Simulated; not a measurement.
## How many bands does the GW gap of AgBr (Bromargyrite) need?

Wanted: a G0W0 gap for AgBr (Bromargyrite) that is converged in bands and cutoff, or an estimate of the limit.

Main program and level: unnamed code; G0W0 on PBE, plane waves, PAW; PAW set soft_1.

Most raw output is cut from this account.

In doubt: one-shot GW on d or f shells is unsure (steps 2, 3, 4, 5, 6), so the values of those runs are not to be relied on.

## Step 1: Set-up

The structure is cubic, space group Fm-3m (No. 225). Conventional cell: a = 5.774 Å, b = 5.774 Å, c = 5.774 Å, α = 90.00°, β = 90.00°, γ = 90.00°. Ag has 6 Br at 2.89 Å nearest. Br has 6 Ag at 2.89 Å nearest. Farther neighbours and most contacts between anions are not listed.

The cell and positions come from the Crystallography Open Database and are kept as given unless a step says otherwise.

## Step 2: 50 empty bands, screening to 60 eV

G0W0 replaces the xc potential by the self-energy, built once from these orbitals. Only a window of levels is corrected, while the sums run over the empty bands that the input names. This step takes PAW set soft_1 files.

input.yaml reads:

```yaml
crystal:
  lattice:
    - [0.0, 2.88725, 2.88725]
    - [2.88725, 0.0, 2.88725]
    - [2.88725, 2.88725, 0.0]
  atoms:
    - { symbol: Ag, position: [0.0, 0.0, 0.0] }
    - { symbol: Br, position: [0.5, 0.5, 0.5] }
kpoints:
  mp_grid: { grid: [4, 4, 4] }
hamiltonian:
  xc: pbe
  pseudopotentials: { kind: paw, paw: { folder: soft_1 } }
scf:
  occupations: { method: fixed }
gw:
  n_empty_bands: 50
  ecut_chi: 60
  qp_bands: [v2, c2]
  qp_kpoints: band_edges
  screening: { model: contour_deformation }
```

Run with:

```
$ dft run input.yaml --threads 3 --pin off --max-ram 92160MiB --backend cuda --events-out ev --progress --plain --runs-dir out --devices 1 --max-vram 13GiB
```

Run time: 5.8 s. Hardware: 1 × NVIDIA H100 80GB HBM3 (shared by 6 runs) with 3 threads of AMD EPYC 7R13 (Zen 3), shared host; peak memory 0.98 GiB.

Numbers from this step:

- bands summed: 63
- RPA ε∞ on this mesh (eigenvalues): 6.711, 6.711, 6.711
- plane waves in the screening matrix: 59
- q-points in the mesh: 64
- G0W0 gap on the mesh: 1.544 eV
- k of the valence top: 0, 0, -0.5
- k of the conduction bottom: 0, 0, 0
- starting gap on the mesh: 0.6701 eV
- Z at the valence top: 0.7659
- Z at the conduction bottom: 0.8045
- least direct G0W0 gap on the computed points: 3.472 eV

The gap on the mesh goes from 0.67 eV to 1.54 eV, a correction of +0.87 eV. Between the two edge states, bare exchange in place of the xc potential would open the gap by 8.42 eV, and correlation takes back 7.55 eV.

## Step 3: 143 empty bands, screening to 120 eV

Bands and screening cutoff are moved together, since each hides the error of the other.

Edit input.yaml of step 2 so:

```diff
@@ -16,4 +16,4 @@
 gw:
-  n_empty_bands: 50
-  ecut_chi: 60
+  n_empty_bands: 143
+  ecut_chi: 120
   qp_bands: [v2, c2]
```

Elapsed: 6.7 s, on 1 × NVIDIA H100 80GB HBM3 (shared by 6 runs) with 3 threads; peak memory 1.1 GiB.

This step gave:

```yaml
bands_summed: 156
rpa_eps_infinity_on_this_mesh_eigenvalues: 6.673, 6.673, 6.673
plane_waves_in_the_screening_matrix: 137
q_points_in_the_mesh: 64
g0w0_gap_on_the_mesh: 1.661 eV
k_of_the_valence_top: 0, 0, -0.5
k_of_the_conduction_bottom: 0, 0, 0
starting_gap_on_the_mesh: 0.6701 eV
z_at_the_valence_top: 0.7605
z_at_the_conduction_bottom: 0.8026
least_direct_g0w0_gap_on_the_computed_points: 3.590 eV
```

Against the run with 4×4×4 mesh, 50 empty bands, screening to 60 eV, PAW set soft_1 files, the gap moves by +0.12 eV.

## Step 4: 309 empty bands, screening to 200 eV

Edit input.yaml of step 3 so:

```diff
@@ -16,4 +16,4 @@
 gw:
-  n_empty_bands: 143
-  ecut_chi: 120
+  n_empty_bands: 309
+  ecut_chi: 200.0
   qp_bands: [v2, c2]
```

It took 9.2 s on 1 × NVIDIA H100 80GB HBM3 (shared by 6 runs) with 3 threads; peak memory 1.2 GiB.

Numbers from this step:

* bands summed: 322
* RPA ε∞ on this mesh (eigenvalues): 6.659, 6.659, 6.659
* plane waves in the screening matrix: 331
* G0W0 gap on the mesh: 1.726 eV
* k of the valence top: 0, 0, -0.5
* k of the conduction bottom: 0, 0, 0
* starting gap on the mesh: 0.6701 eV
* least direct G0W0 gap on the computed points: 3.671 eV

Against the run with 4×4×4 mesh, 143 empty bands, screening to 120 eV, PAW set soft_1 files, the gap moves by +0.06 eV.

## Step 5: Changing the frequency model: 4×4×4 mesh, 143 empty bands, screening to 120 eV, plasmon pole, PAW set soft_1 files

A plasmon pole stands in for the full frequency dependence of the screening; this run shows what that costs in accuracy. Bands and cutoff differ from the step before, so it is read against an earlier run that matches them.

Edit input.yaml of step 4 so:

```diff
@@ -16,6 +16,6 @@
 gw:
-  n_empty_bands: 309
-  ecut_chi: 200.0
+  n_empty_bands: 143
+  ecut_chi: 120
   qp_bands: [v2, c2]
   qp_kpoints: band_edges
-  screening: { model: contour_deformation }
+  screening: { model: godby_needs }
```

Elapsed: 10 s, on 1 × NVIDIA H100 80GB HBM3 (shared by 6 runs) with 3 threads; peak memory 1.1 GiB; 14 s of CPU time.

This step gave:

```yaml
bands_summed: 156
plasmon_pole_fit_frequency: 27.29 eV
rpa_eps_infinity_on_this_mesh_eigenvalues: 6.673, 6.673, 6.673
plane_waves_in_the_screening_matrix: 137
g0w0_gap_on_the_mesh: 1.671 eV
k_of_the_valence_top: 0, 0, -0.5
k_of_the_conduction_bottom: 0, 0, 0
starting_gap_on_the_mesh: 0.6701 eV
least_direct_g0w0_gap_on_the_computed_points: 3.710 eV
```

Against the run with 4×4×4 mesh, 143 empty bands, screening to 120 eV, PAW set soft_1 files, the gap moves by +0.010 eV.

## Step 6: Changing the files: 4×4×4 mesh, 143 empty bands, screening to 120 eV, hard PAW files

Other atomic data (hard PAW) test the pseudisation: the cutoff goes from 420 to 680 eV and the valence electrons from 26 to 36, which opens shells that were frozen.

This step: G0W0 on PBE, plane waves, PAW.

input.yaml, the sections that differ from step 5:

```yaml
hamiltonian:
  xc: pbe
  pseudopotentials: { kind: paw, source: dft }
gw:
  n_empty_bands: 143
  ecut_chi: 120
  qp_bands: [v2, c2]
  qp_kpoints: band_edges
  screening: { model: contour_deformation }
# crystal, kpoints, scf: as in step 5
```

It took 11 s on 1 × NVIDIA H100 80GB HBM3 (shared by 6 runs) with 3 threads; peak memory 1.1 GiB.

This step gave:

| Property | Result |
| --- | --- |
| bands summed | 161 |
| RPA ε∞ on this mesh (eigenvalues) | 6.665, 6.665, 6.665 |
| plane waves in the screening matrix | 137 |
| G0W0 gap on the mesh | 1.687 eV |
| k of the valence top | 0, 0, -0.5 |
| k of the conduction bottom | 0, 0, 0 |
| starting gap on the mesh | 0.6742 eV |
| least direct G0W0 gap on the computed points | 3.598 eV |

Against the run with 4×4×4 mesh, 143 empty bands, screening to 120 eV, PAW set soft_1 files, the gap moves by +0.03 eV.

## Step 7: The runs together

Times are wall times on 1 × NVIDIA H100 80GB HBM3 (shared by 6 runs) with 3 threads of AMD EPYC 7R13 (Zen 3), shared host, good to a factor of about two.

```
 mesh           files            frequency  bands summed  cutoff (eV)  start (eV)  G0W0 (eV)   time  host memory (GiB)
4×4×4  PAW set soft_1  contour deformation            63           60       0.670      1.544  5.8 s               0.98
4×4×4  PAW set soft_1  contour deformation           156          120       0.670      1.661  6.7 s                1.1
4×4×4  PAW set soft_1  contour deformation           322          200       0.670      1.726  9.2 s                1.2
4×4×4  PAW set soft_1         plasmon pole           156          120       0.670      1.671   10 s                1.1
4×4×4        hard PAW  contour deformation           161          120       0.674      1.687   11 s                1.1
```

How the two edges are built up, in eV (the quasiparticle level is the starting level plus Σx plus Σc less Vxc):

```
      run               edge  start      Σx     Σc     Vxc     Z    QP
 63 bands        valence top   7.90  -28.30   3.85  -24.01  0.77  7.47
 63 bands  conduction bottom   8.57   -8.44  -3.70  -12.58  0.80  9.01
156 bands        valence top   7.90  -28.30   3.52  -24.01  0.76  7.13
156 bands  conduction bottom   8.57   -8.44  -3.91  -12.58  0.80  8.79
322 bands        valence top   7.90  -28.30   3.36  -24.01  0.76  6.97
322 bands  conduction bottom   8.57   -8.44  -4.01  -12.58  0.80  8.70
```

## Step 8: Summary of results

```
63 bands, 60 eV                     : 1.544 eV
156 bands, 120 eV                   : 1.661 eV
322 bands, 200 eV                   : 1.726 eV
estimated limit in bands and cutoff : 1.79 eV
mesh and start                      : 4×4×4, PBE
```

A line in one over the bands through the two highest rungs gives 1.79 eV, +0.06 eV from the top rung; the pair below gives 1.74 eV, so the estimate is still climbing. The rungs stand 0.24 eV (63 bands), 0.12 eV (156 bands) and 0.06 eV (322 bands) from it. From 63 to 322 bands the gap moves by +0.18 eV. Σc changes by −0.49 eV at the valence top and −0.31 eV at the conduction bottom, so the levels themselves move more than the gap between them. The plasmon-pole model gives +0.01 eV against contour deformation, 1 % of the correction (the least direct gap moves by +0.12 eV), and saved no time in this program. Hard PAW files move the gap by +0.03 eV at equal bands and cutoff, +0.004 eV of it in the start. The cheapest rung within 0.1 eV of this estimate is that with 322 bands (9.2 s). The 4×4×4 mesh is coarse for this cell (its supercell is 16 Å along the shortest edge). The RPA ε∞ on it, from the PBE start, is 6.66; such meshes misread the long-range screening, most where the gap is narrow. A d shell, filled or nearly so, lies near the gap. One-shot GW converges very slowly in bands there, not always from below, and on a semilocal start the gap tends to come out low; starts rich in exact exchange can overshoot instead. The many-body steps are scalar-relativistic: spin-orbit coupling is not in them.

[Paths, hosts, dates, memory and timing lines, banners, echoed tables and standing remarks are left out of the program output.]

[Logs are printed without paths, hosts, clocks, repeated set-up lines and the standing remarks that a program may print on its own settings, such as how far it seeks lower states.]

[Runs of the session that timed out or met a known fault of the program may be left out.]

[Cells called generated may have been cut or substituted from an entry of the Crystallography Open Database or the Materials Project.]

[Hosts, paths, dates, database ids (printed as entryN), source tags and the programs' standing remarks are cut or masked in the printed files.]
